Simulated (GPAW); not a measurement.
**Dielectric function and optical constants of AlN**

It takes space group F-43m (No. 216, cubic). Conventional cell: a = 4.368 Å, b = 4.368 Å, c = 4.368 Å, α = 90.00°, β = 90.00°, γ = 90.00°. Nearest to Al lie 4 N at 1.89 Å. Nearest to N lie 4 Al at 1.89 Å. Farther neighbours and most contacts between anions are not listed.

- method: DFT, PBE, plane-wave PAW (GPAW data sets), scalar-relativistic, RPA, optical limit (and 2 further levels or steps)
- program: GPAW 26.7.0
- settings of one run: response mesh 14×14×14, line width 0.15 eV, local field cutoff 50 eV, cutoff 500 eV, RPA kernel
- cost: 3 runs, 27 s in all on 1 thread of Intel Xeon Platinum 8375C at 2.90GHz (Ice Lake), shared host (the runs of this entry)
- notes: Excitons and phonon-assisted transitions are missing; PBE gaps are as a rule too small, which pulls the onset down and ε∞ up. Distinct maxima of Im ε, read by a parabola through the highest points, lie at 7.29 eV (7.4), 8.02 eV (7.2), 11.03 eV (4.6) and 12.64 eV (4.6).
- electronic dielectric constant ε∞, mean over x, y and z (by symmetry where fewer were run) (RPA): 4.42
- main peak of Im epsilon, first axis: 7.29 eV

At this level (PBE, RPA) AlN has ε∞ = 4.42 and n = 2.11 at 1550 nm, and Im ε peaks at 7.3 eV. On the mesh the gap is 3.28 eV and the least direct gap 4.11 eV, so on this mesh the band edges lie at different points.

[Hosts, paths, dates, database ids (printed as entryN), source tags and the programs' standing remarks are cut or masked in the printed files.]
